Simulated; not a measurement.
## The substitutional impurity Nb_Mg in MgF2 (P4_2/mnm) at charge −1

How does the lattice of MgF2 (P4_2/mnm) respond to Nb_Mg at charge −1, and which states lie at the filling edge? The model is a cell of 72 host atoms with 1 Mg taken out and 1 Nb put in.

Main program and level: unnamed code; plane-wave PAW DFT, PBEsol; relaxation and single points of a defect supercell at fixed charge in a uniform background.

### Step 1. Set-up

The cell holds 72 atoms: 23 Mg, 48 F and 1 Nb. Its edges and angles: a = 9.279 Å, b = 9.279 Å, c = 9.191 Å, α = 90.0°, β = 90.0°, γ = 90.0°. It derives from MgF2 (space group P4_2/mnm). Nearest the centre at fractional (0.500, 0.500, 0.667): Nb68 at 0.00 Å, F15 at 1.99 Å, F71 at 1.99 Å, F28 at 2.00 Å, F54 at 2.00 Å, F34 at 2.00 Å, F48 at 2.00 Å, Mg62 at 3.06 Å. The cell carries charge −1.

The host's dielectric constants go in as inputs: (2.03, 2.03, 2.06) for the electrons alone, (5.73, 5.73, 4.84) with the ions, from a response run on this crystal (DFPT, PBEsol) at that run's own cell.

The cell's shortest repeat is 9.2 Å.

### Step 2. Relaxing the atoms, PBEsol

Each atom starts 0.05 Å or so off its site in a random direction: a symmetric start keeps its symmetry, and would miss off-centre moves and Jahn–Teller distortions. Forces are taken at one point at (¼, ¼, ¼). The cell holds 1 electron more than the neutral one, with a uniform background that keeps it neutral on the whole.

A first try with fixed occupations did not converge (100 cycles in all, 56 s). This run has a Fermi–Dirac width of 0.01 eV.

File qm1.relax_smeared/input.yaml:

```yaml
crystal:
  lattice:
    - [9.27873723, 0.0, 0.0]
    - [0.0, 9.27873723, 0.0]
    - [0.0, 0.0, 9.19092355]
  atoms:
    - { symbol: Mg, position: [0.25, 0.25, 0.16666667] }
    - { symbol: Mg, position: [0.0, 0.0, 0.0] }
    - { symbol: F, position: [0.34826869, 0.34826869, 0.0] }
    - { symbol: F, position: [0.40173131, 0.09826869, 0.16666667] }
    - { symbol: F, position: [0.15173131, 0.15173131, 0.0] }
    - { symbol: F, position: [0.09826869, 0.40173131, 0.16666667] }
    - { symbol: Mg, position: [0.25, 0.25, 0.5] }
    - { symbol: Mg, position: [0.0, 0.0, 0.33333333] }
    - { symbol: F, position: [0.34826869, 0.34826869, 0.33333333] }
    - { symbol: F, position: [0.40173131, 0.09826869, 0.5] }
    - { symbol: F, position: [0.15173131, 0.15173131, 0.33333333] }
    - { symbol: F, position: [0.09826869, 0.40173131, 0.5] }
    - { symbol: Mg, position: [0.25, 0.25, 0.83333333] }
    - { symbol: Mg, position: [0.0, 0.0, 0.66666667] }
    - { symbol: F, position: [0.34826869, 0.34826869, 0.66666667] }
    - { symbol: F, position: [0.40173131, 0.09826869, 0.83333333] }
    - { symbol: F, position: [0.15173131, 0.15173131, 0.66666667] }
    - { symbol: F, position: [0.09826869, 0.40173131, 0.83333333] }
    - { symbol: Mg, position: [0.25, 0.75, 0.16666667] }
    - { symbol: Mg, position: [0.0, 0.5, 0.0] }
    - { symbol: F, position: [0.34826869, 0.84826869, 0.0] }
    - { symbol: F, position: [0.40173131, 0.59826869, 0.16666667] }
    - { symbol: F, position: [0.15173131, 0.65173131, 0.0] }
    - { symbol: F, position: [0.09826869, 0.90173131, 0.16666667] }
    - { symbol: Mg, position: [0.25, 0.75, 0.5] }
    - { symbol: Mg, position: [0.0, 0.5, 0.33333333] }
    - { symbol: F, position: [0.34826869, 0.84826869, 0.33333333] }
    - { symbol: F, position: [0.40173131, 0.59826869, 0.5] }
    - { symbol: F, position: [0.15173131, 0.65173131, 0.33333333] }
    - { symbol: F, position: [0.09826869, 0.90173131, 0.5] }
    - { symbol: Mg, position: [0.25, 0.75, 0.83333333] }
    - { symbol: Mg, position: [0.0, 0.5, 0.66666667] }
    - { symbol: F, position: [0.34826869, 0.84826869, 0.66666667] }
    - { symbol: F, position: [0.40173131, 0.59826869, 0.83333333] }
    - { symbol: F, position: [0.15173131, 0.65173131, 0.66666667] }
    - { symbol: F, position: [0.09826869, 0.90173131, 0.83333333] }
    - { symbol: Mg, position: [0.75, 0.25, 0.16666667] }
    - { symbol: Mg, position: [0.5, 0.0, 0.0] }
    - { symbol: F, position: [0.84826869, 0.34826869, 0.0] }
    - { symbol: F, position: [0.90173131, 0.09826869, 0.16666667] }
    - { symbol: F, position: [0.65173131, 0.15173131, 0.0] }
    - { symbol: F, position: [0.59826869, 0.40173131, 0.16666667] }
    - { symbol: Mg, position: [0.75, 0.25, 0.5] }
    - { symbol: Mg, position: [0.5, 0.0, 0.33333333] }
    - { symbol: F, position: [0.84826869, 0.34826869, 0.33333333] }
    - { symbol: F, position: [0.90173131, 0.09826869, 0.5] }
    - { symbol: F, position: [0.65173131, 0.15173131, 0.33333333] }
    - { symbol: F, position: [0.59826869, 0.40173131, 0.5] }
    - { symbol: Mg, position: [0.75, 0.25, 0.83333333] }
    - { symbol: Mg, position: [0.5, 0.0, 0.66666667] }
    - { symbol: F, position: [0.84826869, 0.34826869, 0.66666667] }
    - { symbol: F, position: [0.90173131, 0.09826869, 0.83333333] }
    - { symbol: F, position: [0.65173131, 0.15173131, 0.66666667] }
    - { symbol: F, position: [0.59826869, 0.40173131, 0.83333333] }
    - { symbol: Mg, position: [0.75, 0.75, 0.16666667] }
    - { symbol: Mg, position: [0.5, 0.5, 0.0] }
    - { symbol: F, position: [0.84826869, 0.84826869, 0.0] }
    - { symbol: F, position: [0.90173131, 0.59826869, 0.16666667] }
    - { symbol: F, position: [0.65173131, 0.65173131, 0.0] }
    - { symbol: F, position: [0.59826869, 0.90173131, 0.16666667] }
    - { symbol: Mg, position: [0.75, 0.75, 0.5] }
    - { symbol: Mg, position: [0.5, 0.5, 0.33333333] }
    - { symbol: F, position: [0.84826869, 0.84826869, 0.33333333] }
    - { symbol: F, position: [0.90173131, 0.59826869, 0.5] }
    - { symbol: F, position: [0.65173131, 0.65173131, 0.33333333] }
    - { symbol: F, position: [0.59826869, 0.90173131, 0.5] }
    - { symbol: Mg, position: [0.75, 0.75, 0.83333333] }
    - { symbol: Nb, position: [0.5, 0.5, 0.66666667] }
    - { symbol: F, position: [0.84826869, 0.84826869, 0.66666667] }
    - { symbol: F, position: [0.90173131, 0.59826869, 0.83333333] }
    - { symbol: F, position: [0.65173131, 0.65173131, 0.66666667] }
    - { symbol: F, position: [0.59826869, 0.90173131, 0.83333333] }
  host:
    repeats: [2, 2, 3]
    atoms:
      - { symbol: Mg, position: [0.5, 0.5, 0.5] }
      - { symbol: Mg, position: [0.0, 0.0, 0.0] }
      - { symbol: F, position: [0.69653738, 0.69653738, 0.0] }
      - { symbol: F, position: [0.80346262, 0.19653738, 0.5] }
      - { symbol: F, position: [0.30346262, 0.30346262, 0.0] }
      - { symbol: F, position: [0.19653738, 0.80346262, 0.5] }
total_charge: -1
basis:
  ecutwfc: 420
  xc_grid: 2
hamiltonian:
  xc: pbesol
  pseudopotentials: { kind: paw, paw: { folder: soft_1 }, xc_functional: pbe }
kpoints:
  mp_grid: { grid: [1, 1, 1], shift: [0.25, 0.25, 0.25] }
scf:
  occupations: { method: fermi_dirac, width: 0.01 }
  max_iter: 100
output:
  forces: true
  charged_corrections:
    epsilon: [2.03, 2.03, 2.06]
    static_epsilon: [5.73, 5.73, 4.84]
    defect_position: [0.5, 0.5, 0.666667]
relax:
  f_tol: 0.02
  max_steps: 80
  random_displacement: { amplitude: 0.05, seed: 8295 }
checkpoint:
  write: "../qm1.relax_smeared.run"
  compress: false
  write_wavefunctions: true
  write_every: 100000
```

On the command line:

```
$ dft run input.yaml --threads 4 --pin off --max-ram 15073MiB --backend cpu --events-out ev --progress --plain --runs-dir out
```

Numbers of over 12 decimals in the logs are rounded to 6 here.

The log of the run:

```text
[... repeated set-up lines and file paths are left out, and long positions are rounded to six places ...]
Engine: dft, x86_64-unknown-linux-gnu
Pseudopotentials: kind: paw
Pseudopotential: Mg, paw, valence charge 10, recommended cutoff 420 eV (normal), soft_1/Mg.paw
Pseudopotential: F, paw, valence charge 7, recommended cutoff 420 eV (normal), soft_1/F.paw
Pseudopotential: Nb, paw, valence charge 13, recommended cutoff 420 eV (normal), soft_1/Nb.paw
Functional definition: PBEsol
  exchange = pbesol_x
  correlation = pbesol_c
Crystal: 72 atoms, lattice volume = 791.292 Å³
Basis set: ecut = 420 eV, 15483 PW (Γ), exchange–correlation on 128×128×128 points (8 copies of the dense FFT grid, shifted against one another)
Bands: 362, of which v1, the nominal top of the filled ones, is band 290 counted from 1 (289 counted from 0)
Symmetry: 1 space group operations
k-points: 1
Non-local potential: Mg, projectors of the file, l = 0: 3, l = 1: 2, l = 2: 1
Non-local potential: F, projectors of the file, l = 0: 2, l = 1: 2, l = 2: 1
Non-local potential: Nb, projectors of the file, l = 0: 3, l = 1: 2, l = 2: 2, l = 3: 1
PAW form: soft (Blöchl's): semilocal exchange-correlation on the pseudo side does not see the compensation charge
PAW frozen core: Mg, regenerated for the run's functional, and the local potential with it (the file was generated under x = pbe(κ = 0.804, μ = 0.219515), c = pbe(β = 0.066725))
PAW frozen core: F, regenerated for the run's functional, and the local potential with it (the file was generated under x = pbe(κ = 0.804, μ = 0.219515), c = pbe(β = 0.066725))
PAW frozen core: Nb, regenerated for the run's functional, and the local potential with it (the file was generated under x = pbe(κ = 0.804, μ = 0.219515), c = pbe(β = 0.066725))
PAW one-centre angular grid: Mg, 110 points (default); XC on 64 Gauss nodes
PAW one-centre angular grid: F, 110 points (default); XC on 64 Gauss nodes
PAW one-centre angular grid: Nb, 590 points (default); XC on 64 Gauss nodes
Initial density: superposition of atomic densities (chi_scale 0.1, normalization cell, long waves kept (reshape's long-wave potential 0.20 eV rms))
Initial wavefunctions: pseudopotential atomic-orbital guess
Functional: x = pbesol(κ = 0.804, μ = 0.123457), c = pbesol(β = 0.046)
SCF iter   1: F=—  HF=-87026.880436 eV  |F-HF|=—  |Δ(HF+E_count)|=         —  Δρ=1.26e-1  dr2=1.06e2  ethr=3.10e-3  ⟨swp⟩=6.0  Hψ=1542  notcnv=0  defer=16
preconditioner: auto → Resta (q_TF=auto, 2.591 Å⁻¹)  ε∞=3.1  [insulator: Δε(μ)=0.130 eV  Ē_g=17.948 eV  σ=0.010 eV  W_gap=1.00  n_scr=250 (ndim 8)  ℏωp=26.0 eV  f_vac=0.003  D(μ)=0.61/eV (n_scr^D=0)  ε∞_Penn≈3.1]
SCF iter   2: F=—  HF=-87000.316025 eV  |F-HF|=—  |Δ(HF+E_count)|=    2.66e1  Δρ=5.44e-2  dr2=2.58e1  ethr=3.10e-3  ⟨swp⟩=3.0  Hψ=692  notcnv=0  defer=67
SCF iter   3: F=—  HF=-86998.385741 eV  |F-HF|=—  |Δ(HF+E_count)|=    1.93e0  Δρ=3.80e-2  dr2=1.13e1  ethr=3.10e-3  ⟨swp⟩=3.0  Hψ=697  notcnv=0  defer=64
SCF iter   4: F=—  HF=-86996.436499 eV  |F-HF|=—  |Δ(HF+E_count)|=    1.95e0  Δρ=2.04e-2  dr2=6.30e0  ethr=1.95e-3  ⟨swp⟩=2.0  Hψ=622  notcnv=0  defer=64
SCF iter   5: F=—  HF=-86995.890188 eV  |F-HF|=—  |Δ(HF+E_count)|=   5.46e-1  Δρ=2.58e-2  dr2=3.94e0  ethr=1.09e-3  ⟨swp⟩=2.0  Hψ=619  notcnv=0  defer=67
SCF iter   6: F=—  HF=-86996.688555 eV  |F-HF|=—  |Δ(HF+E_count)|=   7.98e-1  Δρ=3.04e-2  dr2=1.22e1  ethr=6.79e-4  ⟨swp⟩=3.0  Hψ=572  notcnv=0  defer=67  recentre
SCF iter   7: F=—  HF=-86995.563213 eV  |F-HF|=—  |Δ(HF+E_count)|=    1.13e0  Δρ=1.72e-2  dr2=2.85e0  ethr=6.79e-4  ⟨swp⟩=2.0  Hψ=689  notcnv=0  defer=67
SCF iter   8: F=—  HF=-86995.484019 eV  |F-HF|=—  |Δ(HF+E_count)|=   7.92e-2  Δρ=1.68e-2  dr2=4.71e0  ethr=4.92e-4  ⟨swp⟩=3.0  Hψ=422  notcnv=0  defer=64
SCF iter   9: F=—  HF=-86995.495651 eV  |F-HF|=—  |Δ(HF+E_count)|=   1.16e-2  Δρ=1.71e-2  dr2=3.19e0  ethr=4.92e-4  ⟨swp⟩=4.0  Hψ=581  notcnv=0  defer=64
SCF iter  10: F=—  HF=-86995.510130 eV  |F-HF|=—  |Δ(HF+E_count)|=   1.45e-2  Δρ=1.62e-2  dr2=3.23e0  ethr=4.92e-4  ⟨swp⟩=1.0  Hψ=417  notcnv=0  defer=64
SCF iter  11: F=—  HF=-86995.356564 eV  |F-HF|=—  |Δ(HF+E_count)|=   1.54e-1  Δρ=1.08e-2  dr2=1.76e0  ethr=4.92e-4  ⟨swp⟩=2.0  Hψ=299  notcnv=0  defer=64
SCF iter  12: F=—  HF=-86995.316921 eV  |F-HF|=—  |Δ(HF+E_count)|=   3.96e-2  Δρ=7.85e-3  dr2=1.43e0  ethr=3.03e-4  ⟨swp⟩=2.0  Hψ=300  notcnv=0  defer=64
SCF iter  13: F=—  HF=-86995.286189 eV  |F-HF|=—  |Δ(HF+E_count)|=   3.07e-2  Δρ=7.72e-3  dr2=2.45e-1  ethr=2.47e-4  ⟨swp⟩=3.0  Hψ=300  notcnv=0  defer=64
SCF iter  14: F=—  HF=-86995.277728 eV  |F-HF|=—  |Δ(HF+E_count)|=   8.46e-3  Δρ=5.59e-3  dr2=1.34e-1  ethr=4.23e-5  ⟨swp⟩=2.0  Hψ=419  notcnv=0  defer=64
SCF iter  15: F=—  HF=-86995.297026 eV  |F-HF|=—  |Δ(HF+E_count)|=   1.93e-2  Δρ=1.16e-2  dr2=7.81e-1  ethr=2.31e-5  ⟨swp⟩=3.0  Hψ=310  notcnv=0  defer=64  recentre
SCF iter  16: F=—  HF=-86995.274579 eV  |F-HF|=—  |Δ(HF+E_count)|=   2.24e-2  Δρ=3.90e-3  dr2=2.15e-1  ethr=2.31e-5  ⟨swp⟩=3.0  Hψ=576  notcnv=0  defer=64
SCF iter  17: F=—  HF=-86995.277279 eV  |F-HF|=—  |Δ(HF+E_count)|=   2.70e-3  Δρ=6.40e-3  dr2=5.83e-1  ethr=2.31e-5  ⟨swp⟩=1.0  Hψ=417  notcnv=0  defer=64  recentre
SCF iter  18: F=—  HF=-86995.275698 eV  |F-HF|=—  |Δ(HF+E_count)|=   1.58e-3  Δρ=4.11e-3  dr2=4.73e-1  ethr=2.31e-5  ⟨swp⟩=3.0  Hψ=311  notcnv=0  defer=64
SCF iter  19: F=—  HF=-86995.270850 eV  |F-HF|=—  |Δ(HF+E_count)|=   4.85e-3  Δρ=2.44e-3  dr2=1.07e-1  ethr=2.31e-5  ⟨swp⟩=1.0  Hψ=298  notcnv=0  defer=64
SCF iter  20: F=—  HF=-86995.269515 eV  |F-HF|=—  |Δ(HF+E_count)|=   1.33e-3  Δρ=8.55e-4  dr2=3.44e-3  ethr=1.84e-5  ⟨swp⟩=2.0  Hψ=299  notcnv=0  defer=64
SCF iter  21: F=—  HF=-86995.271310 eV  |F-HF|=—  |Δ(HF+E_count)|=   1.79e-3  Δρ=4.19e-4  dr2=7.30e-4  ethr=5.92e-7  ⟨swp⟩=2.0  Hψ=305  notcnv=0  defer=64
SCF iter  22: F=—  HF=-86995.271386 eV  |F-HF|=—  |Δ(HF+E_count)|=   7.63e-5  Δρ=8.30e-4  dr2=2.96e-3  ethr=1.26e-7  ⟨swp⟩=2.0  Hψ=629  notcnv=0  defer=64  recentre
SCF iter  23: F=—  HF=-86995.271303 eV  |F-HF|=—  |Δ(HF+E_count)|=   8.34e-5  Δρ=3.01e-4  dr2=8.30e-4  ethr=1.26e-7  ⟨swp⟩=2.0  Hψ=497  notcnv=0  defer=64
SCF iter  24: F=—  HF=-86995.271289 eV  |F-HF|=—  |Δ(HF+E_count)|=   1.37e-5  Δρ=8.13e-5  dr2=2.79e-5  ethr=1.26e-7  ⟨swp⟩=1.0  Hψ=298  notcnv=0  defer=64
SCF iter  25: F=-86995.271284 eV  HF=-86995.271289 eV  |F-HF|=5.35e-6  |Δ(HF+E_count)|=   1.96e-7  Δρ=3.14e-5  dr2=7.82e-6  ethr=1.72e-9  ⟨swp⟩=3.0  Hψ=936  notcnv=0
SCF 1 converged in 25 iterations: F = -86995.271284 eV  dr2 = 7.82e-6
[...]
relax step   6: F+E_penalty+E_count = -86997.54632438 eV  Δ(F+E_penalty+E_count) = -3.587e-2 eV  max|allowed force component| = 1.531e-1 eV/Å  Δτ_max = 0.2000 Å  (12 SCF iters, dr2 threshold 9.98e-6 eV, accepted)
relax step   7: F+E_penalty+E_count = -86997.56810905 eV  Δ(F+E_penalty+E_count) = -2.178e-2 eV  max|allowed force component| = 5.949e-2 eV/Å  Δτ_max = 0.0663 Å  (11 SCF iters, dr2 threshold 5.88e-6 eV, accepted)
relax step   8: F+E_penalty+E_count = -86997.57129762 eV  Δ(F+E_penalty+E_count) = -3.189e-3 eV  max|allowed force component| = 2.611e-2 eV/Å  Δτ_max = 0.0187 Å  (16 SCF iters, dr2 threshold 5.35e-7 eV, accepted)
SCF iter   1: F=—  HF=-86997.573441 eV  |F-HF|=—  |Δ(HF+E_count)|=         —  Δρ=1.97e-3  dr2=2.17e-2  ethr=2.82e-5  ⟨swp⟩=5.0  Hψ=868  notcnv=0  defer=64
SCF iter   2: F=—  HF=-86997.583965 eV  |F-HF|=—  |Δ(HF+E_count)|=   1.05e-2  Δρ=5.67e-3  dr2=1.37e-1  ethr=3.75e-6  ⟨swp⟩=3.0  Hψ=694  notcnv=0  defer=64  recentre
SCF iter   3: F=—  HF=-86997.571662 eV  |F-HF|=—  |Δ(HF+E_count)|=   1.23e-2  Δρ=1.93e-3  dr2=1.47e-2  ethr=3.75e-6  ⟨swp⟩=3.0  Hψ=575  notcnv=0  defer=64
SCF iter   4: F=—  HF=-86997.570810 eV  |F-HF|=—  |Δ(HF+E_count)|=   8.52e-4  Δρ=9.68e-4  dr2=3.82e-3  ethr=2.54e-6  ⟨swp⟩=2.0  Hψ=500  notcnv=0  defer=64
SCF iter   5: F=—  HF=-86997.570657 eV  |F-HF|=—  |Δ(HF+E_count)|=   1.53e-4  Δρ=4.98e-4  dr2=1.14e-3  ethr=6.59e-7  ⟨swp⟩=1.0  Hψ=298  notcnv=0  defer=64
SCF iter   6: F=—  HF=-86997.570627 eV  |F-HF|=—  |Δ(HF+E_count)|=   3.01e-5  Δρ=2.40e-4  dr2=2.65e-4  ethr=1.97e-7  ⟨swp⟩=2.0  Hψ=495  notcnv=0  defer=64
SCF iter   7: F=—  HF=-86997.570629 eV  |F-HF|=—  |Δ(HF+E_count)|=   2.44e-6  Δρ=1.35e-4  dr2=1.80e-4  ethr=4.57e-8  ⟨swp⟩=2.0  Hψ=565  notcnv=0  defer=64
SCF iter   8: F=—  HF=-86997.570617 eV  |F-HF|=—  |Δ(HF+E_count)|=   1.25e-5  Δρ=2.04e-4  dr2=2.07e-4  ethr=3.10e-8  ⟨swp⟩=2.0  Hψ=495  notcnv=0  defer=64
SCF iter   9: F=—  HF=-86997.570606 eV  |F-HF|=—  |Δ(HF+E_count)|=   1.09e-5  Δρ=1.73e-4  dr2=1.48e-4  ethr=3.10e-8  ⟨swp⟩=2.0  Hψ=299  notcnv=0  defer=64
SCF iter  10: F=—  HF=-86997.570598 eV  |F-HF|=—  |Δ(HF+E_count)|=   7.69e-6  Δρ=3.72e-5  dr2=1.80e-5  ethr=2.55e-8  ⟨swp⟩=2.0  Hψ=300  notcnv=0  defer=64
SCF iter  11: F=—  HF=-86997.572421 eV  |F-HF|=—  |Δ(HF+E_count)|=   1.82e-3  Δρ=2.90e-5  dr2=1.19e-5  ethr=3.11e-9  ⟨swp⟩=2.0  Hψ=364  notcnv=0  defer=64
SCF iter  12: F=—  HF=-86997.572420 eV  |F-HF|=—  |Δ(HF+E_count)|=   6.60e-7  Δρ=1.88e-5  dr2=5.11e-6  ethr=2.05e-9  ⟨swp⟩=2.0  Hψ=300  notcnv=0  defer=64
SCF iter  13: F=—  HF=-86997.572420 eV  |F-HF|=—  |Δ(HF+E_count)|=   4.36e-7  Δρ=1.50e-5  dr2=2.35e-6  ethr=8.80e-10  ⟨swp⟩=2.0  Hψ=301  notcnv=0  defer=64
SCF iter  14: F=—  HF=-86997.572420 eV  |F-HF|=—  |Δ(HF+E_count)|=   2.82e-7  Δρ=5.33e-5  dr2=1.17e-5  ethr=4.05e-10  ⟨swp⟩=2.0  Hψ=566  notcnv=0  defer=64  recentre
SCF iter  15: F=—  HF=-86997.572420 eV  |F-HF|=—  |Δ(HF+E_count)|=   5.17e-7  Δρ=1.31e-5  dr2=9.39e-7  ethr=4.05e-10  ⟨swp⟩=2.0  Hψ=566  notcnv=0  defer=64
SCF iter  16: F=—  HF=-86997.572419 eV  |F-HF|=—  |Δ(HF+E_count)|=   4.52e-8  Δρ=6.22e-6  dr2=2.82e-7  ethr=1.62e-10  ⟨swp⟩=2.0  Hψ=300  notcnv=0  defer=64
SCF iter  17: F=-86997.572419 eV  HF=-86997.572419 eV  |F-HF|=2.57e-8  |Δ(HF+E_count)|=   3.16e-8  Δρ=2.83e-6  dr2=6.94e-8  ethr=1.72e-11  ⟨swp⟩=3.0  Hψ=1223  notcnv=0
SCF 9 converged in 17 iterations: F = -86997.572419 eV  dr2 = 6.94e-8
relax step   9: F+E_penalty+E_count = -86997.57241947 eV  Δ(F+E_penalty+E_count) = -1.122e-3 eV  max|allowed force component| = 1.600e-2 eV/Å  Δτ_max = 0.0158 Å  (17 SCF iters, accepted)
NSCF: frozen V_eff on 1 k-points
the band table was solved once a step of the walk had ended and its energy, with any forces and stress, was formed, with the checks that follow a solve (1347 applications of the Hamiltonian). They found nothing against the state; [...]
SCF converged after 17 iterations
Free energy (F): -86997.572419 eV
Harris-Foulkes:  -86997.572419 eV  (|F-HF|=2.57e-8)
Internal energy: -86997.561925 eV  (E = F + TS)
E sigma→0 (E₀):  -86997.567172 eV
Entropy (-TS):   -0.010494 eV (-0.146 meV/atom)
Fermi energy:    9.550319 eV
--- Per-component energies (eV) ---
  E_band       = -9612.841918
  E_kinetic    = 11566.178122
  E_local      = -65408.529073  (includes V_loc(G=0)·N_el)
  E_nonlocal   = 8797.283821
  E_hartree    = 22879.070015
  E_xc         = -4452.303299
  E_vxc        = -5738.617508  (∫ρ·V_xc dr)
  E_paw        = -19212.257946  (= ΣΔE_a)
  E_vpaw       = -4587.324305  (= ΣTr[D̂ρ^β])
  E_aug_tail   = 0.029852  (compensation charges beyond the density's cutoff)
  E_ewald      = -41170.613208
  E_core_change = 3.579791  (= ΣΔE_core)
  E_smearing   = -0.010494  (= −TS)
  E_closure    = -0.000000  (closes the sum)
  E_deformation_potential = -13.119406  (in the stress; not in F)
  Σ components = -86997.572419   (vs F -86997.572419, Δ=0.00e0)
--- Forces (eV/Å), atoms counted from 1 ---
  atom   1  Mg     0.00334572    -0.00026500    -0.00449148
  atom   2  Mg     0.00131214     0.00875166     0.00097849
  [... 12 atoms left out ...]
  atom  15  F      0.00629427    -0.00565692    -0.00890939
  [... 12 atoms left out ...]
  atom  28  F     -0.00386356     0.00246238    -0.01044418
  [... 5 atoms left out ...]
  atom  34  F      0.01327205     0.00522997    -0.01600166
  atom  35  F     -0.00857479    -0.00013176    -0.00171865
  [... 12 atoms left out ...]
  atom  48  F     -0.01435590    -0.00451067     0.01402305
  [... 5 atoms left out ...]
  atom  54  F      0.00759289    -0.00266561     0.01078491
  [... 1 atom left out ...]
  atom  56  Mg    -0.00035697    -0.00894194     0.00309900
  [... 5 atoms left out ...]
  atom  62  Mg    -0.00032173     0.00786694    -0.00482618
  [... 5 atoms left out ...]
  atom  68  Nb     0.00091275    -0.00198300     0.00350583
  [... 2 atoms left out ...]
  atom  71  F     -0.00363972     0.00759305     0.00632123
  [... 1 atom left out ...]
  max |Σ_I F_I| component: 3.36e-5 eV/Å
--- Charged-cell corrections in eV (Makov–Payne, q = -1.000 e, ε = [5.730, 5.730, 4.840]) ---
  F (periodic)     = -86997.572419  (uncorrected; the corrections below are reported, never added to it)
  E_corr1          = +0.406973  (monopole, q²α_M/2ε̄L, of the cell on which ε is isotropic)
  F Makov-Payne    = -86997.165447  (F + E_corr1; no measured alignment; for a localised charge, not one spread in a band: unchecked)
  no potential alignment in this run, which stands beside a crystal: run the host's input off dft write-host-input, and read the two finished runs by dft place-levels (neither reads a slab, a wire or a sheet, whose cell leaves a vacuum)
--- Band table (eV) ---
  k-point 0: bands = ["-68.1318", "-68.1304", "-68.0887", "-68.0807", [... 354 left out ...] "17.9821", "17.9895", "18.0187", "18.0947"]
--- Relaxed structure (9 steps of the walk, 9 accepted, 0 SCFs on fresh bases) ---
  F+E_penalty+E_count = -86997.57241947 eV   max|allowed force component| = 1.600e-2 eV/Å
  atoms:
    - { symbol: Mg, position: [0.248355, 0.248165, 0.172603] }
    - { symbol: Mg, position: [-0.003452, -0.004414, -0.000169] }
    [... 12 atoms left out ...]
    - { symbol: F, position: [0.337236, 0.341951, 0.688872] }
    [... 12 atoms left out ...]
    - { symbol: F, position: [0.419384, 0.626994, 0.477701] }
    [... 5 atoms left out ...]
    - { symbol: F, position: [0.369143, 0.576938, 0.857275] }
    - { symbol: F, position: [0.146390, 0.655529, 0.664539] }
    [... 12 atoms left out ...]
    - { symbol: F, position: [0.630482, 0.422764, 0.476040] }
    [... 5 atoms left out ...]
    - { symbol: F, position: [0.580268, 0.372595, 0.855553] }
    [... 1 atom left out ...]
    - { symbol: Mg, position: [0.496455, 0.496601, 0.003056] }
    [... 5 atoms left out ...]
    - { symbol: Mg, position: [0.503495, 0.503352, 0.330101] }
    [... 5 atoms left out ...]
    - { symbol: Nb, position: [0.500019, 0.500063, 0.666725] }
    [... 2 atoms left out ...]
    - { symbol: F, position: [0.662754, 0.658027, 0.644032] }
    [... 1 atom left out ...]
```

It took 2.3 min on 4 threads of Intel Xeon 6975P-C (Granite Rapids), shared host; peak memory 1.9 GiB.

[end of part 1 of 2]

[Logs are printed without paths, hosts, clocks, repeated set-up lines and the standing remarks that a program may print on its own settings, such as how far it seeks lower states.]

[Hosts, paths, dates, database ids (printed as entryN), source tags and the programs' standing remarks are cut or masked in the printed files.]

[A defect's name tells the site on which it was built; relaxed atoms can leave that site.]

[For some hosts the program warned that the k-mesh of the response run may be too coarse for force constants and the static dielectric constant; such warnings are not shown here.]
